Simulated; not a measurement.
# How Sb (Antimony, Pm-3m) expands on warming

Wanted: α(T), C_P(T) and B(T) of Sb (Antimony) in the quasi-harmonic approximation.

Calculated with an electronic-structure code; DFT LDA, scalar-relativistic, plane waves, PAW.

This is a report of a sequence of runs, with most program output left out.

This is not the structure that Sb takes at ambient pressure and room temperature (space group No. 166); it is a model or a phase of other conditions.

### 1. Set-up

It takes space group Pm-3m (No. 221, cubic). Conventional cell: a = 3.160 Å, b = 3.160 Å, c = 3.160 Å, α = 90.00°, β = 90.00°, γ = 90.00°. Nearest to Sb lie 6 Sb at 3.16 Å.

### 2. Probe on a coarse mesh

A cheap single point shows whether the cell is a metal or an insulator and how far it is from rest; that sets the k-mesh and the occupations of what follows.

input.yaml reads:

```yaml
crystal:
  lattice:
    - [3.16, 0.0, 0.0]
    - [0.0, 3.16, 0.0]
    - [0.0, 0.0, 3.16]
  atoms:
    - { symbol: Sb, position: [0.0, 0.0, 0.0] }
kpoints:
  mp_grid: { grid: [6, 6, 6] }
hamiltonian:
  xc: lda
scf:
  occupations: { method: gaussian, width: 0.1 }
output:
  forces: true
  stress: true
  eigenvalues: true
```

The run is started by

```bash
$ dft run input.yaml --threads 4 --pin off --max-ram 8192MiB --backend cpu --events-out ev --progress --plain --runs-dir out
```

The job ended after 0.87 s (4 threads of Arm Neoverse V1, shared host; peak memory 0.25 GiB; 1.3 s of CPU time).

Numbers from this step:

```yaml
pressure: -4.832 GPa
volume_per_atom: 31.55 Å³
gap_on_the_k_mesh: 0 eV
```

The start is under -4.8 GPa at this level and looks like a metal on this mesh.

### 3. Relaxation

The vibrations must be taken about the equilibrium of this functional, not about the starting cell, so the structure is relaxed.

input.yaml, the sections that differ from step 2:

```yaml
kpoints:
  mp_grid: { grid: [14, 14, 14] }
relax:
  adjacent_minimum: "off"
  f_tol: 0.005
  max_steps: 80
  cell: { stress_tol: 0.05 }
# crystal, hamiltonian, scf, output: as in step 2
```

Elapsed: 4.2 s, on 4 threads; peak memory 0.34 GiB.

Step by step:

```csv
step,energy less that of the first step (eV),largest force component (eV/Å),pressure (GPa),volume (Å³)
1,0.0000,0.0000,-5.74,31.55
2,-0.0616,0.0000,2.42,27.16
3,-0.0682,0.0000,-0.45,28.33
4,-0.0685,0.0000,-0.03,28.14
5*,-0.0678,0.0000,-0.03,28.14
```

Relaxation steps marked * repeat the geometry before them on a plane-wave basis chosen anew for their cell, so energy and pressure can jump there.

| conventional cell, symmetrised | before | after | change |
| --- | --- | --- | --- |
| a (Å) | 3.160 | 3.042 | -3.7 % |
| b (Å) | 3.160 | 3.042 | -3.7 % |
| c (Å) | 3.160 | 3.042 | -3.7 % |
| volume (Å³/atom) | 31.55 | 28.14 | -10.8 % |

Final coordinates:

```xyz
1
Lattice="3.0417 0.0000 0.0000 0.0000 3.0417 0.0000 0.0000 0.0000 3.0417" Properties=species:S:1:pos:R:3 pbc="T T T"
Sb    0.0000    0.0000    0.0000
```

Numbers from this step:

```yaml
pressure: -0.03128 GPa
volume_per_atom: 28.14 Å³
```

The relaxation ends with a pressure of -0.03 GPa.

### 4. A run with changed settings

One run with other settings shows how much the ground state depends on them.

This step: DFT LDA, scalar-relativistic, plane waves, PAW; settings changed.

input.yaml, the sections that differ from step 3:

```yaml
scf:
  occupations: { method: cold, width: 0.001 }
output:
  forces: true
  eigenvalues: true
  stress: true
basis:
  ecutwfc: "40.4 Ry"
# crystal, kpoints, hamiltonian, relax: as in step 3
```

It took 5.8 s on 4 threads; peak memory 0.37 GiB; 21 s of CPU time.

Relaxation path:

```csv
step,energy less that of the first step (eV),largest force component (eV/Å),pressure (GPa),volume (Å³)
1,0.0000,0.0000,-5.69,31.55
2,-0.0610,0.0000,2.41,27.16
3,-0.0676,0.0000,-0.51,28.33
4,-0.0680,0.0000,-0.01,28.12
5*,-0.0678,0.0000,0.00,28.12
```

Relaxation steps marked * repeat the geometry before them on a plane-wave basis chosen anew for their cell, so energy and pressure can jump there.

```csv
"conventional cell, symmetrised",before,after,change
a (Å),3.160,3.041,-3.8 %
b (Å),3.160,3.041,-3.8 %
c (Å),3.160,3.041,-3.8 %
volume (Å³/atom),31.55,28.12,-10.9 %
```

The relaxed structure:

```xyz
1
Lattice="3.0409 0.0000 0.0000 0.0000 3.0409 0.0000 0.0000 0.0000 3.0409" Properties=species:S:1:pos:R:3 pbc="T T T"
Sb    0.0000    0.0000    0.0000
```

Numbers from this step:

```yaml
pressure: -0.002962 GPa
volume_per_atom: 28.12 Å³
```

The relaxation ends with a pressure of 0.00 GPa.

### 5. A second relaxation

The relaxation is run once more from where the first one ended, as the script does after a large change of volume or of the gap, with mesh and occupations reviewed.

This step: DFT LDA, scalar-relativistic, plane waves, PAW.

input.yaml, the sections that differ from step 4:

```yaml
crystal:
  lattice:
    - [3.0417094212, 0.0, 0.0]
    - [0.0, 3.0417094212, 0.0]
    - [0.0, 0.0, 3.0417094212]
  atoms:
    - { symbol: Sb, position: [0.0, 0.0, 0.0] }
scf:
  occupations: { method: gaussian, width: 0.1 }
output:
  forces: true
  stress: true
  eigenvalues: true
  write_density: true
  write_potential: true
  elf: true
  volumetric_format: npy
# kpoints, hamiltonian, relax: as in step 4
# basis: removed
```

It took 2.4 s on 4 threads; peak memory 0.33 GiB.

Little changed from the start: no atom moved by 0.005 Å and no cell edge by 0.1 %.

Numbers from this step:

| Quantity | Value |
| --- | --- |
| pressure | -0.03128 GPa |
| volume per atom | 28.14 Å³ |

Valence density in the ac plane at fractional y = 0.000, with atoms of Sb within 0.2 Å of it. It is the smooth field of the valence electrons, not physical close to the nuclei.

Values in e/Å³, 16 rows by 16 columns:
```
19 15  8  3  1  1  0  0  0  0  0  1  1  3  8 15
10  8  4  2  1  1  0  0  0  0  0  1  1  2  4  8
 4  3  2  1  1  0  0  0  0  0  0  0  1  1  2  3
 1  1  1  1  0  0  0  0  0  0  0  0  0  1  1  1
 1  1  1  0  0  0  0  0  0  0  0  0  0  0  1  1
 0  0  0  0  0  0  0  0  0  0  0  0  0  0  0  0
 0  0  0  0  0  0  0  0  0  0  0  0  0  0  0  0
 0  0  0  0  0  0  0  0  0  0  0  0  0  0  0  0
 0  0  0  0  0  0  0  0  0  0  0  0  0  0  0  0
 0  0  0  0  0  0  0  0  0  0  0  0  0  0  0  0
 1  1  1  0  0  0  0  0  0  0  0  0  0  0  1  1
 1  1  1  1  0  0  0  0  0  0  0  0  0  1  1  1
 4  3  2  1  1  0  0  0  0  0  0  0  1  1  2  3
10  8  4  2  1  1  0  0  0  0  0  1  1  2  4  8
19 15  8  3  1  1  0  0  0  0  0  1  1  3  8 15
23 19 10  4  1  1  0  0  0  0  0  1  1  4 10 19
```
Columns run along a (3.0 Å), rows up along c (3.0 Å). Atoms in or near the plane, at fractional coordinates: Sb at (0.00, 0.00).

ELF in the ac plane at fractional y = 0.000, with atoms of Sb within 0.2 Å of it. It is the smooth field of the valence electrons, not physical close to the nuclei.

Ten even steps from '0' (0.00) to '9' (0.55):
```
0002578999875200
0014678999876410
2245678878876542
5566788767887665
6777886545688777
8888865333568888
9998753222357899
9997643212346799
9998753222357899
8888865333568888
6777886545688777
5566788767887665
2245678878876542
0014678999876410
0002578999875200
0002568999865200
```
Columns run along a (3.0 Å), rows up along c (3.0 Å). Atoms in or near the plane, at fractional coordinates: Sb at (0.00, 0.00).

Electrostatic potential energy in the ac plane at fractional y = 0.000, with atoms of Sb within 0.2 Å of it. With pseudopotentials it is smooth inside the atoms' cores, unlike the true potential.

Ten even steps from '0' (-17 eV) to '9' (13 eV):
```
0000036888630000
0000147888741000
0000368898863000
0013578999875310
3346789999987643
6678899999998876
8888999999999888
8889999999999988
8888999999999888
6678899999998876
3346789999987643
0013578999875310
0000368898863000
0000147888741000
0000036888630000
0000036888630000
```
Columns run along a (3.0 Å; values clipped at the 3rd and 97th percentile), rows up along c (3.0 Å). Atoms in or near the plane, at fractional coordinates: Sb at (0.00, 0.00).

### 6. Tight relaxation

The relaxation is repeated with tighter thresholds on force and stress, since phonons are sensitive to what is left; a change of mesh or smearing in the input moves the cell too.

input.yaml, the sections that differ from step 5:

```yaml
kpoints:
  mp_grid: { grid: [16, 16, 16] }
scf:
  occupations: { method: methfessel_paxton, width: 0.15 }
output:
  forces: true
  stress: true
  eigenvalues: true
relax:
  adjacent_minimum: "off"
  f_tol: 0.001
  max_steps: 60
  cell: { stress_tol: 0.01 }
# crystal, hamiltonian: as in step 5
```

It took 4.1 s on 4 threads; peak memory 0.36 GiB; 15 s of CPU time.

Little changed from the start: no atom moved by 0.005 Å and no cell edge by 0.1 %.

Numbers from this step:

* pressure: -5.95e-4 GPa
* volume per atom: 28.06 Å³

The residual pressure is -5.9e-4 GPa, small enough for phonons.

### 7. A faulty attempt

This input was changed on purpose, to see how the program answers.

input.yaml reads:

```yaml
crystal:
  lattice:
    - [3.0387584953, 0.0, 0.0]
    - [0.0, 3.0387584953, 0.0]
    - [0.0, 0.0, 3.0387584953]
  atoms:
    - { symbol: Sb, position: [0.0, 0.0, 0.0] }
kpoints:
  mp_grid: { grid: [16, 16, 16] }
hamiltonian:
  xc: lda
scf:
  occupations: { method: methfessel_paxton, width: 0.15 }
  max_iter: 50
output:
  eigenvalues: true
phonons:
  method: dfpt
  thermal_expansion: {}
```

The job ended after 0.01 s (4 threads; peak memory 0.05 GiB).

The program refused the input before any cycle.

The program's message: “Error: invalid value for `phonons.thermal_expansion`: set with method: dfpt but no qmesh, whose force constants give each cell's vibrations; set qmesh ([6, 6, 6], say) or remove thermal_expansion”

The fault put into the input: thermal expansion with neither a supercell nor a q mesh.

### 8. The quasi-harmonic study

Thermal expansion follows from how the free energy of the vibrations (and of the electrons in a metal) changes with strain, so the program makes strained cells, their phonons and a fit in one run.

input.yaml, the sections that differ from step 7:

```yaml
scf:
  occupations: { method: methfessel_paxton, width: 0.15 }
phonons:
  method: dfpt
  qmesh: [2, 2, 2]
  temperatures: { t_max: 800.0, t_step: 50 }
  thermal_expansion: {}
# crystal, kpoints, hamiltonian, output: as in step 7
```

The job ended after 47 s (4 threads; peak memory 0.98 GiB).

The run ended with an error.

The program's message: “vibrations stand at or below zero in cell 4 (0.375 modes a cell, the lowest at -100.9 cm⁻¹): the crystal is at no minimum there, or its k-points are too few: type the crystal that it becomes, another …”

### 9. Phonons of the refused cell

The study refused this cell, so its phonons are run alone to see which modes are imaginary.

input.yaml, the sections that differ from step 8:

```yaml
phonons:
  method: dfpt
  qmesh: [2, 2, 2]
  temperatures: { t_max: 1000, t_step: 50 }
  qpath:
    path:
      - [[0.0, 0.0, 0.0], [0.0, 0.5, 0.0], [0.5, 0.5, 0.0], [0.0, 0.0, 0.0], [0.5, 0.5, 0.5], [0.0, 0.5, 0.0]]
      - [[0.5, 0.5, 0.5], [0.5, 0.5, 0.0]]
    npoints: 10
# crystal, kpoints, hamiltonian, scf, output: as in step 8
```

Elapsed: 24 s, on 4 threads; peak memory 0.85 GiB.

Numbers from this step:

```
Γ frequencies                : 0, 0, 0 cm⁻¹ (negative: imaginary)
lowest frequency on the path : -100.7 cm⁻¹
highest frequency            : 121.9 cm⁻¹
```

No LO-TO term. The phonon branches at the labelled points (cm⁻¹):

| point | branch 1 | branch 2 | branch 3 |
| --- | --- | --- | --- |
| Γ | 0 | 0 | 0 |
| halfway | 26 | 26 | 86 |
| X | 37 | 37 | 122 |
| halfway | 45 | 74 | 111 |
| M | 52 | 98 | 98 |
| halfway | 37 | 80 | 80 |
| Γ | 0 | 0 | 0 |
| halfway | 61 | 61 | 61 |
| R | -101 | -101 | -101 |
| halfway | 30 | 30 | 78 |
| X | 37 | 37 | 122 |
| jump to R | -101 | -101 | -101 |
| halfway | -61 | -15 | -15 |
| M | 52 | 98 | 98 |

Tetrahedra on 20 20 20, mean over bins of 2 cm⁻¹. Phonon density of states against wavenumber; read off at these points:

```
wavenumber (cm⁻¹)  phonon density of states (1/cm⁻¹/cell)
           -101.0                                  1.0e-5
            -95.0                                  0.0016
            -89.0                                 0.00251
            -83.0                                 0.00307
            -77.0                                 0.00369
            -71.0                                 0.00392
            -65.0                                  0.0042
            -59.0                                 0.00455
            -53.0                                 0.00445
            -47.0                                 0.00419
            -41.0                                 0.00395
            -35.0                                  0.0035
            -29.0                                 0.00317
            -23.0                                 0.00299
            -17.0                                 0.00281
            -11.0                                 0.00281
             -5.0                                 0.00289
              1.0                                 0.00302
              7.0                                  0.0035
             15.0                                 0.00493
             21.0                                 0.00849
             27.0                                  0.0137
             33.0                                  0.0235
             39.0                                  0.0533
             43.0                                  0.0857
             45.0                                  0.0589
             51.0                                  0.0304
             57.0                                  0.0268
             63.0                                  0.0258
             69.0                                  0.0256
             75.0                                  0.0246
             81.0                                  0.0248
             87.0                                  0.0246
             93.0                                  0.0247
             99.0                                  0.0227
            105.0                                  0.0160
            111.0                                  0.0119
            117.0                                 0.00766
            123.0                                       0
```

Lowest modes at the softest wavevector of the mesh; phase exp(i q.(R + tau)). Modes at q = (0.500, 0.500, 0.500) (negative means imaginary):

```
mode  frequency (cm⁻¹)
   1            -100.7
   2            -100.7
   3            -100.7
```

Displacements in mode 3 (-100.7 cm⁻¹), the largest set to 1, in the home cell:
```
Sb1 1.00 0.00 0.00
```

The modes, Sb has structure finer than the step of the table below, so its rows give means over 10 cm⁻¹, whole bins alone (the curve runs from -109 to 135 cm⁻¹). Peaks (cm⁻¹: height): 43.1: 0.0707, 72.2: 0.0298.

Phonopy on the run's constants, 19x19x19 mesh, Gaussian sigma 2.0 cm⁻¹. Table of modes, Sb by wavenumber; means over each step:

```
wavenumber (cm⁻¹)  modes, Sb (1/cm⁻¹/cell)
             -100                   7.1e-4
              -90                  0.00243
              -80                  0.00369
              -70                  0.00350
              -60                  0.00560
              -50                  0.00413
              -40                  0.00426
              -30                  0.00471
              -20                  0.00195
              -10                  0.00282
                0                  0.00118
               10                  0.00289
               20                  0.00795
               30                   0.0192
               40                   0.0552
               50                   0.0398
               60                   0.0259
               70                   0.0270
               80                   0.0231
               90                   0.0251
              100                   0.0214
              110                   0.0129
              120                  0.00456
              130                   2.5e-5
```

The lowest solved frequency is -101 cm⁻¹, so the cell is unstable here and gives no valid free energy.

### 10. What came out

| Property | Result |
| --- | --- |
| lowest frequency at the solved wavevectors | -101 cm⁻¹ |

**Reading.** With imaginary harmonic modes at the relaxed cell the quasi-harmonic free energy is undefined, so no expansion is obtained for this phase at this level. The softest solved mode is 101i cm⁻¹ at q = (-0.5, -0.5, -0.5), and 1 of 4 solved wavevectors carry a mode beyond 8i cm⁻¹. The starting cell comes from a crystallographic database, so the instability may belong to the level of theory or to the 0 K harmonic picture and not to the crystal; this functional changes the volume by -11 % against that cell. The q-mesh is coarse, so only a few wavevectors were solved. In a metal soft modes also hang on the k-mesh and the smearing, which were not converged here. The program warned that a few bands missed the eigensolver's threshold in at least one of the runs. The PAW files were made for PBE and are used here under another functional, for which the program regenerates the frozen cores. The cell of these runs is 11 % smaller in volume than the database cell; frequencies and all that rests on them shift with it.

[Logs are printed without paths, hosts, clocks, repeated set-up lines and the standing remarks that a program may print on its own settings, such as how far it seeks lower states.]

[Hosts, paths, dates, database ids (printed as entryN), source tags and the programs' standing remarks are cut or masked in the printed files.]

[A step with changed settings may run another functional than the one named; its input shows which.]

[Pressures of single members of a volume series are the stress at the run's cutoff; with an incomplete basis they can lie off −dE/dV of the same runs, and they are not shown converged.]
